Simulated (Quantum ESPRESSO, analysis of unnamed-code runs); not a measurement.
## Vibrations at H_S in Al2ZnS4 (Fd-3m) from displaced atoms (Quantum ESPRESSO)

Aim: the highest vibrational modes at H_S in Al2ZnS4 (Fd-3m), charge +1, from forces under small displacements. Model: a cell of 56 host atoms with 1 S taken out and 1 H put in.

Main program and level: Quantum ESPRESSO 7.5; Quantum ESPRESSO plane-wave DFT, PBEsol, GBRV 1.5 PBEsol potentials; relaxation and finite-displacement force constants of a defect supercell.

## Step 1: Set-up

The cell holds 56 atoms: 16 Al, 8 Zn, 31 S and 1 H. Its edges and angles: a = 9.972 Å, b = 9.972 Å, c = 9.972 Å, α = 90.0°, β = 90.0°, γ = 90.0°. It derives from Al2ZnS4. Nearest the centre at fractional (0.384, 0.616, 0.616): H26 at 0.06 Å, Al12 at 2.35 Å, Al1 at 2.38 Å, Zn18 at 2.40 Å, Al6 at 2.44 Å, S56 at 3.25 Å, S51 at 3.27 Å, S33 at 3.28 Å. The cell carries charge +1.

The host's cell was relaxed beforehand at this level; the supercell's shortest repeat is 10.0 Å, and it is sampled at the zone centre.

## Step 2: Relaxation

Harmonic modes want a structure without forces; the start is slightly displaced and has no symmetry.

Contents of pw.in:

```
&CONTROL
  calculation = 'relax'
  prefix = 'pwscf'
  outdir = './tmp'
  pseudo_dir = './pseudo'
  tprnfor = .true.
  disk_io = 'low'
  nstep = 90
  forc_conv_thr = 0.00047
  etot_conv_thr = 0.0001
/
&SYSTEM
  ibrav = 0
  A = 9.97230979
  nat = 56
  ntyp = 4
  ecutwfc = 45
  ecutrho = 360
  nbnd = 205
  occupations = 'smearing'
  smearing = 'fd'
  degauss = 0.00073499
  tot_charge = 1
  nosym = .true.
/
&ELECTRONS
  conv_thr = 6d-08
  electron_maxstep = 100
  mixing_beta = 0.5
/
&IONS
  ion_dynamics = 'bfgs'
/
ATOMIC_SPECIES
Al    26.9815 al_pbesol_v1.uspp.F.UPF
Zn    65.3800 zn_pbesol_v1.uspp.F.UPF
S     32.0600 s_pbesol_v1.4.uspp.F.UPF
H      1.0080 h_pbesol_v1.4.uspp.F.UPF
CELL_PARAMETERS alat
   1.0000000001    0.0000000000    0.0000000000
   0.0000000000    1.0000000001    0.0000000000
   0.0000000000    0.0000000000    1.0000000001
ATOMIC_POSITIONS alat
Al     0.3750092518    0.3772468130    0.6229382571
Al     0.3736604029    0.8743161002    0.1235083999
Al     0.8750904660    0.3770159050    0.1242596402
Al     0.8740667034    0.8757368034    0.6255368170
Al     0.3751585605    0.1236004225    0.8749560005
Al     0.3802292539    0.6148903973    0.3715583518
Al     0.8721402473    0.1230603224    0.3722297265
Al     0.8746463842    0.6230935513    0.8754080265
Al     0.1252357795    0.1247188250    0.6212143780
Al     0.1241897170    0.6249270466    0.1251704354
Al     0.6226984233    0.1242813802    0.1235281458
Al     0.6189168765    0.6329788333    0.6189266728
Al     0.1249510820    0.3763302684    0.8741221687
Al     0.1248319818    0.8751661564    0.3750959384
Al     0.6231573139    0.3751145275    0.3770438948
Al     0.6226728391    0.8762926535    0.8751795282
Zn     0.2490351227    0.2530089567    0.2511465645
Zn     0.2409803577    0.7505604236    0.7543371817
Zn     0.7497160406    0.2510272098    0.7498999470
Zn     0.7510036505    0.7521637755    0.2489836925
Zn     0.0003055540   -0.0006968911    0.0001914327
Zn    -0.0017857365    0.4991286348    0.4997048889
Zn     0.5013518893    0.0017226029    0.4980091958
Zn     0.4988047268    0.5009730496   -0.0029969282
S      0.3834004981    0.1157564774    0.1177935710
H      0.3892820684    0.6134418981    0.6131308181
S      0.8837208469    0.1181944527    0.6152589929
S      0.8836403967    0.6164331652    0.1157211543
S      0.3656060699    0.3642270771    0.8658854878
S      0.3652355986    0.8676568666    0.3668851708
S      0.8658665020    0.3669081733    0.3653915980
S      0.8674853897    0.8658946962    0.8667803213
S      0.3821554655    0.3846186461    0.3815578444
S      0.3810357113    0.8836391986    0.8827435424
S      0.8843439446    0.3874736665    0.8828461331
S      0.8831586679    0.8844061435    0.3848387554
S      0.3656374741    0.1337874337    0.6351538072
S      0.3666848448    0.6325423679    0.1339780851
S      0.8659558952    0.1325110680    0.1344880278
S      0.8646123098    0.6355593357    0.6343871086
S      0.1342315186    0.3650138137    0.6339187782
S      0.1310922467    0.8642009944    0.1346429579
S      0.6308954708    0.3671762569    0.1314707696
S      0.6352354466    0.8646310509    0.6352689181
S      0.1342941591    0.1317855335    0.8677817439
S      0.1362657525    0.6339982055    0.3654908026
S      0.6338567207    0.1326303969    0.3675552738
S      0.6332805879    0.6340201881    0.8647095693
S      0.1149610957    0.3821752725    0.1177936528
S      0.1156710399    0.8855500876    0.6159228555
S      0.6148583155    0.3836057935    0.6150601331
S      0.6159147849    0.8835327188    0.1154516812
S      0.1138292091    0.1146891836    0.3865851576
S      0.1148931675    0.6143172820    0.8846045766
S      0.6180195827    0.1137157205    0.8837835308
S      0.6149521017    0.6132539491    0.3852026331
K_POINTS gamma
```

Launch:

```bash
$ OMP_NUM_THREADS=1 mpirun -n 4 pw.x -in pw.in > pw.out
```

The log of the run:

```text
[shortened: banners, details of potentials and solvers, and blank lines are left out]
     gamma-point specific algorithms are used
     one sub-group per band group will be used
     scalapack distributed-memory algorithm (size of sub-group:  2*  2 procs)
     bravais-lattice index     =            0
     lattice parameter (alat)  =      18.8449  a.u.
     unit-cell volume          =    6692.4307 (a.u.)^3
     number of atoms/cell      =           56
     number of atomic types    =            4
     number of electrons       =       394.00
     number of Kohn-Sham states=          205
     kinetic-energy cutoff     =      45.0000  Ry
     charge density cutoff     =     360.0000  Ry
     scf convergence threshold =      6.0E-08
     mixing beta               =       0.5000
     number of iterations used =            8  plain     mixing
     energy convergence thresh.=      1.0E-04
     force convergence thresh. =      4.7E-04
     Exchange-correlation= SLA  PW   PSX  PSC
                           (   1   4  10   8   0   0   0)
     nstep                     =           90
     crystal axes: (cart. coord. in units of alat)
               a(1) = (   1.000000   0.000000   0.000000 )
               a(2) = (   0.000000   1.000000   0.000000 )
               a(3) = (   0.000000   0.000000   1.000000 )
     PseudoPot. # 1 for Al read from file:
     al_pbesol_v1.uspp.F.UPF
     Pseudo is Ultrasoft + core correction, Zval =  3.0
[...]
PseudoPot. # 2 for Zn read from file:
     zn_pbesol_v1.uspp.F.UPF
     Pseudo is Ultrasoft, Zval = 20.0
[...]
PseudoPot. # 3 for S  read from file:
     s_pbesol_v1.4.uspp.F.UPF
     Pseudo is Ultrasoft + core correction, Zval =  6.0
[...]
PseudoPot. # 4 for H  read from file:
     h_pbesol_v1.4.uspp.F.UPF
     Pseudo is Ultrasoft, Zval =  1.0
     atomic species   valence    mass     pseudopotential
     Al                3.00    26.98150     Al( 1.00)
     Zn               20.00    65.38000     Zn( 1.00)
     S                 6.00    32.06000     S ( 1.00)
     H                 1.00     1.00800     H ( 1.00)
     No symmetry found
     site n.     atom                  positions (alat units)
         1        Al     tau(   1) = (   0.3750093   0.3772468   0.6229383  )
         2        Al     tau(   2) = (   0.3736604   0.8743161   0.1235084  )
         3        Al     tau(   3) = (   0.8750905   0.3770159   0.1242596  )
         4        Al     tau(   4) = (   0.8740667   0.8757368   0.6255368  )
[...]
number of k points=     1  Fermi-Dirac smearing, width (Ry)=  0.0007
                       cart. coord. in units 2pi/alat
        k(    1) = (   0.0000000   0.0000000   0.0000000), wk =   2.0000000
     Dense  grid:   386049 G-vectors     FFT dimensions: ( 120, 120, 120)
     Smooth grid:   136497 G-vectors     FFT dimensions: (  81,  81,  81)
     starting charge     394.9602, renormalised to     394.0000
     Self-consistent Calculation
     iteration #  1     ecut=    45.00 Ry     beta= 0.50
     total energy              =   -4546.06907303 Ry
     estimated scf accuracy    <       2.40933585 Ry
     iteration #  2     ecut=    45.00 Ry     beta= 0.50
     total energy              =   -4546.51603412 Ry
     estimated scf accuracy    <       0.33618464 Ry
     iteration #  3     ecut=    45.00 Ry     beta= 0.50
     total energy              =   -4546.59201062 Ry
     estimated scf accuracy    <       0.08441346 Ry
[...]
estimated scf accuracy    <       0.00000431 Ry
[... 324 further cycles ...]
     iteration #  4     ecut=    45.00 Ry     beta= 0.50
     total energy              =   -4546.66106309 Ry
     estimated scf accuracy    <       0.00000002 Ry
     iteration #  5     ecut=    45.00 Ry     beta= 0.50
     total energy              =   -4546.66106309 Ry
     estimated scf accuracy    <          3.2E-09 Ry
     iteration #  6     ecut=    45.00 Ry     beta= 0.50
     End of self-consistent calculation
          k = 0.0000 0.0000 0.0000 ( 17025 PWs)   bands (ev):
  -118.3726-118.3726-118.3712-118.3533-118.3530-118.3528-118.2529-118.0531
   -72.7052 -72.7051 -72.7035 -72.7019 -72.7018 -72.7008 -72.6960 -72.6960
   -72.6948 -72.6889 -72.6887 -72.6883 -72.6794 -72.6791 -72.6788 -72.6769
   -72.6767 -72.6766 -72.5816 -72.5814 -72.5811 -72.3843 -72.3841 -72.3666
    -7.5302  -6.8062  -6.8048  -6.7714  -6.6938  -6.6909  -6.6895  -6.0140
[...]
the Fermi energy is     8.1562 ev
!    total energy              =   -4546.66106310 Ry
     estimated scf accuracy    <          5.4E-10 Ry
     smearing contrib. (-TS)   =       0.00000000 Ry
     internal energy E=F+TS    =   -4546.66106310 Ry
     The total energy is F=E-TS. E is the sum of the following terms:
     one-electron contribution =   -4108.80978312 Ry
     hartree contribution      =    2203.87802802 Ry
     xc contribution           =    -663.60633553 Ry
     ewald contribution        =   -1978.12297246 Ry
     convergence has been achieved in   6 iterations
     Forces acting on atoms (cartesian axes, Ry/au):
     atom    1 type  1   force =     0.00031507    0.00019845    0.00009789
     atom    2 type  1   force =     0.00016313    0.00003886    0.00001649
     atom    3 type  1   force =    -0.00003552    0.00005924    0.00001426
     atom    4 type  1   force =     0.00017931    0.00017988   -0.00006135
[...]
Total force =     0.002004     Total SCF correction =     0.000092
     Energy error            =      9.5E-06 Ry
     Gradient error          =      5.7E-04 Ry/Bohr
     number of scf cycles    =  43
     number of bfgs steps    =  42
     energy             old  =   -4546.6610535845 Ry
     energy             new  =   -4546.6610630954 Ry
     CASE: energy            _new < energy            _old
     new trust radius        =       0.0097568379 bohr
     new conv_thr            =       0.0000000006 Ry
ATOMIC_POSITIONS (alat)
Al               0.3731721923        0.3552881533        0.6257406898
Al               0.3730429346        0.8756447531        0.1217295865
Al               0.8737415418        0.3752710798        0.1253199197
Al               0.8773926763        0.8754195639        0.6259950540
[...]
Self-consistent Calculation
     iteration #  1     ecut=    45.00 Ry     beta= 0.50
     total energy              =   -4546.66107122 Ry
     estimated scf accuracy    <       0.00000372 Ry
     iteration #  2     ecut=    45.00 Ry     beta= 0.50
     total energy              =   -4546.66107157 Ry
     estimated scf accuracy    <       0.00000083 Ry
     iteration #  3     ecut=    45.00 Ry     beta= 0.50
     total energy              =   -4546.66107170 Ry
     estimated scf accuracy    <       0.00000025 Ry
[...]
estimated scf accuracy    <       0.00000002 Ry
     iteration #  5     ecut=    45.00 Ry     beta= 0.50
     total energy              =   -4546.66107174 Ry
     estimated scf accuracy    <          4.5E-09 Ry
     iteration #  6     ecut=    45.00 Ry     beta= 0.50
     total energy              =   -4546.66107174 Ry
     estimated scf accuracy    <          6.2E-10 Ry
     iteration #  7     ecut=    45.00 Ry     beta= 0.50
     End of self-consistent calculation
          k = 0.0000 0.0000 0.0000 ( 17025 PWs)   bands (ev):
  -118.3730-118.3726-118.3713-118.3531-118.3530-118.3528-118.2524-118.0530
   -72.7056 -72.7052 -72.7036 -72.7023 -72.7019 -72.7007 -72.6964 -72.6960
   -72.6947 -72.6887 -72.6886 -72.6884 -72.6792 -72.6790 -72.6788 -72.6767
   -72.6766 -72.6765 -72.5812 -72.5810 -72.5806 -72.3842 -72.3840 -72.3665
    -7.5303  -6.8071  -6.8057  -6.7714  -6.6937  -6.6904  -6.6889  -6.0140
[...]
the Fermi energy is     8.1553 ev
!    total energy              =   -4546.66107174 Ry
     estimated scf accuracy    <          8.0E-11 Ry
     smearing contrib. (-TS)   =       0.00000000 Ry
     internal energy E=F+TS    =   -4546.66107174 Ry
     The total energy is F=E-TS. E is the sum of the following terms:
     one-electron contribution =   -4108.79327807 Ry
     hartree contribution      =    2203.86994409 Ry
     xc contribution           =    -663.60643734 Ry
     ewald contribution        =   -1978.13130042 Ry
     convergence has been achieved in   7 iterations
     Forces acting on atoms (cartesian axes, Ry/au):
     atom    1 type  1   force =     0.00019818    0.00021190    0.00008161
     atom    2 type  1   force =     0.00006724    0.00020915   -0.00004940
     atom    3 type  1   force =    -0.00002054   -0.00003749   -0.00006265
     atom    4 type  1   force =     0.00013225    0.00027670   -0.00015607
[...]
Total force =     0.002000     Total SCF correction =     0.000030
     Energy error            =      8.6E-06 Ry
     Gradient error          =      4.7E-04 Ry/Bohr
     bfgs converged in  44 scf cycles and  43 bfgs steps
     (criteria: energy <  1.0E-04 Ry, force <  4.7E-04 Ry/Bohr)
     End of BFGS Geometry Optimization
     Final energy             =   -4546.6610717386 Ry
Begin final coordinates
ATOMIC_POSITIONS (alat)
Al               0.3731721923        0.3552881533        0.6257406898
Al               0.3730429346        0.8756447531        0.1217295865
Al               0.8737415418        0.3752710798        0.1253199197
Al               0.8773926763        0.8754195639        0.6259950540
[...]
End final coordinates
   JOB DONE.
```

Elapsed: 38 min, on 4 MPI ranks of Arm Neoverse V1, shared host; peak memory 2.4 GiB; 2.5 h of CPU time.

The steps of the relaxation (22 of 44):

```tsv
step	energy less that of the first step (eV)
0	0.0000
2	-0.3695
4	-0.4621
6	-0.4773
8	-0.4866
10	-0.4924
12	-0.5013
14	-0.5142
16	-0.5421
18	-0.5709
20	-0.6154
23	-0.7163
25	-0.7482
27	-0.7725
29	-0.7818
31	-0.7908
33	-0.7935
35	-0.7948
37	-0.7954
39	-0.7959
41	-0.7961
43	-0.7964
```

The atoms that moved most (Å):

```tsv
atom	dx	dy	dz	length
H26	-0.246	0.244	0.250	0.427
Zn18	0.252	-0.167	-0.207	0.366
Al12	0.240	-0.068	0.069	0.258
Al1	-0.018	-0.219	0.028	0.222
Al6	-0.069	0.109	-0.166	0.211
S33	-0.020	0.061	0.090	0.110
S51	-0.065	0.072	0.040	0.105
S56	-0.066	0.060	0.053	0.103
```

First to last step the energy falls by 0.796 eV; the largest move, 0.43 Å, is that of H26.

## Step 3: Displaced atoms

Forces at +u and −u give one row of force constants by a central difference; the threshold is tighter, since small differences of forces are read.

5 atoms, the light atom and those nearest to it (Al1, Al6, Al12, Zn18 and H26) are moved by ±0.015 Å along x, y and z, one at a time: 30 runs. The first:

Contents of pw.in:

```
&CONTROL
  calculation = 'scf'
  prefix = 'pwscf'
  outdir = './tmp'
  pseudo_dir = './pseudo'
  tprnfor = .true.
  disk_io = 'low'
/
&SYSTEM
  ibrav = 0
  A = 9.97230979
  nat = 56
  ntyp = 4
  ecutwfc = 45
  ecutrho = 360
  nbnd = 205
  occupations = 'smearing'
  smearing = 'fd'
  degauss = 0.00073499
  tot_charge = 1
  nosym = .true.
/
&ELECTRONS
  conv_thr = 1d-09
  electron_maxstep = 100
  mixing_beta = 0.5
  startingpot = 'file'
  startingwfc = 'file'
/
ATOMIC_SPECIES
Al    26.9815 al_pbesol_v1.uspp.F.UPF
Zn    65.3800 zn_pbesol_v1.uspp.F.UPF
S     32.0600 s_pbesol_v1.4.uspp.F.UPF
H      1.0080 h_pbesol_v1.4.uspp.F.UPF
CELL_PARAMETERS alat
   1.0000000001    0.0000000000    0.0000000000
   0.0000000000    1.0000000001    0.0000000000
   0.0000000000    0.0000000000    1.0000000001
ATOMIC_POSITIONS alat
Al     0.3746763574    0.3552881533    0.6257406898
Al     0.3730429346    0.8756447531    0.1217295865
[... 3 atom lines left out ...]
Al     0.3732833852    0.6258596532    0.3548898015
[... 5 atom lines left out ...]
Al     0.6429438829    0.6261938073    0.6258942822
[... 5 atom lines left out ...]
Zn     0.2662201974    0.7337731924    0.7335889152
[... 7 atom lines left out ...]
H      0.3646037346    0.6379349682    0.6381882888
[... 24 atom lines left out ...]
S      0.6083346100    0.3908278478    0.6190225868
[... 4 atom lines left out ...]
S      0.6083720218    0.6192217767    0.3905091348
K_POINTS gamma
```

The log of the run:

```text
[shortened: banners, details of potentials and solvers, and blank lines are left out]
[banner, memory and clock lines left out]
     gamma-point specific algorithms are used
     one sub-group per band group will be used
     bravais-lattice index     =            0
     lattice parameter (alat)  =      18.8449  a.u.
     unit-cell volume          =    6692.4307 (a.u.)^3
     number of atoms/cell      =           56
     number of atomic types    =            4
     number of electrons       =       394.00
     number of Kohn-Sham states=          205
     kinetic-energy cutoff     =      45.0000  Ry
     charge density cutoff     =     360.0000  Ry
     scf convergence threshold =      1.0E-09
     mixing beta               =       0.5000
     number of iterations used =            8  plain     mixing
     Exchange-correlation= SLA  PW   PSX  PSC
                           (   1   4  10   8   0   0   0)
     crystal axes: (cart. coord. in units of alat)
[...]
Smooth grid:   136497 G-vectors     FFT dimensions: (  81,  81,  81)
     The initial density is read from file :
     ./tmp/pwscf.save/charge-density
     Self-consistent Calculation
     iteration #  1     ecut=    45.00 Ry     beta= 0.50
     total energy              =   -4546.66067998 Ry
     estimated scf accuracy    <       0.00089570 Ry
     iteration #  2     ecut=    45.00 Ry     beta= 0.50
[...]
total energy              =   -4546.66099009 Ry
     estimated scf accuracy    <          2.4E-09 Ry
     iteration # 10     ecut=    45.00 Ry     beta= 0.50
[...]
k = 0.0000 0.0000 0.0000 ( 17025 PWs)   bands (ev):
[...]
the Fermi energy is     8.1553 ev
!    total energy              =   -4546.66099009 Ry
     estimated scf accuracy    <          1.7E-10 Ry
[...]
convergence has been achieved in  10 iterations
     Forces acting on atoms (cartesian axes, Ry/au):
     atom    1 type  1   force =    -0.00595650   -0.00039292    0.00063586
[...]
Total force =     0.007433     Total SCF correction =     0.000053
```

The job ended after 61 s (4 MPI ranks; peak memory 2.1 GiB).

Force on H26 when it is itself moved (eV/Å):

```tsv
move	Fx	Fy	Fz
−x	0.0283	-0.0331	-0.0356
+x	-0.0515	0.0171	0.0143
−y	-0.0364	0.0314	0.0137
+y	0.0138	-0.0465	-0.0349
−z	-0.0362	0.0164	0.0285
+z	0.0137	-0.0322	-0.0490
```

The 30 runs took 32 min together.

## Step 4: The modes

The force constants among the moved atoms are symmetrised, corrected on the diagonal by the sum over all atoms, weighted by the masses and diagonalised.

Frequencies (cm⁻¹): 127, 134, 135, 258, 263, 286, 299, 312, 312, 346, 346, 371, 515, 519, 1272.

The highest, neighbours within 1.3 cm⁻¹ together:

```tsv
mode (cm⁻¹)	modes	mostly on	share
1272	1	H26	0.99
519	1	H26	0.96
515	1	H26	0.96
371	1	3 Al atoms	1.00
346	2	3 Al atoms	1.00
312	2	3 Al atoms	1.00
299	1	3 Al atoms	1.00
286	1	3 Al atoms	1.00
```

With one mass changed (modes that lie mostly on that atom and can be followed):

```tsv
atom	new mass (u)	mode (cm⁻¹)	with the new mass (cm⁻¹)	old over new
H26	2.014	1272	906	1.404
H26	2.014	519	378	1.373
H26	2.014	516	376	1.369
```

## Step 5: Results

```
atoms displaced      : 5
highest modes        : 1272, 519, 515, 371 cm⁻¹
highest mode lies on : H26, share 0.99
```

The highest mode lies at 1272 cm⁻¹, with a share of 0.99 on H26. In the relaxed cell the nearest neighbours of H26 are Zn18 at 1.67 Å, Al12 at 2.78 Å and Al1 at 2.82 Å. A mass of 2.01 u on H26 moves the 1272 cm⁻¹ mode to 906 cm⁻¹, a ratio of 1.404 against 1.414 for the atom alone on a fixed wall. The host's spectrum isn't part of this session; modes inside it are discrete here only because the other atoms are held. The runs told in this session's steps took 70 min of wall time together, on 4 MPI ranks. Limits: harmonic modes at zero temperature, one cell at the zone centre, and PBEsol's own bond lengths, which move frequencies by a few per cent; hydrogen in a bridge or a short hydrogen bond is strongly anharmonic, and modes on the outer displaced atoms depend on the cut.

[Logs are printed without paths, hosts, clocks, repeated set-up lines and the standing remarks that a program may print on its own settings, such as how far it seeks lower states.]

[Hosts, paths, dates, database ids (printed as entryN), source tags and the programs' standing remarks are cut or masked in the printed files.]
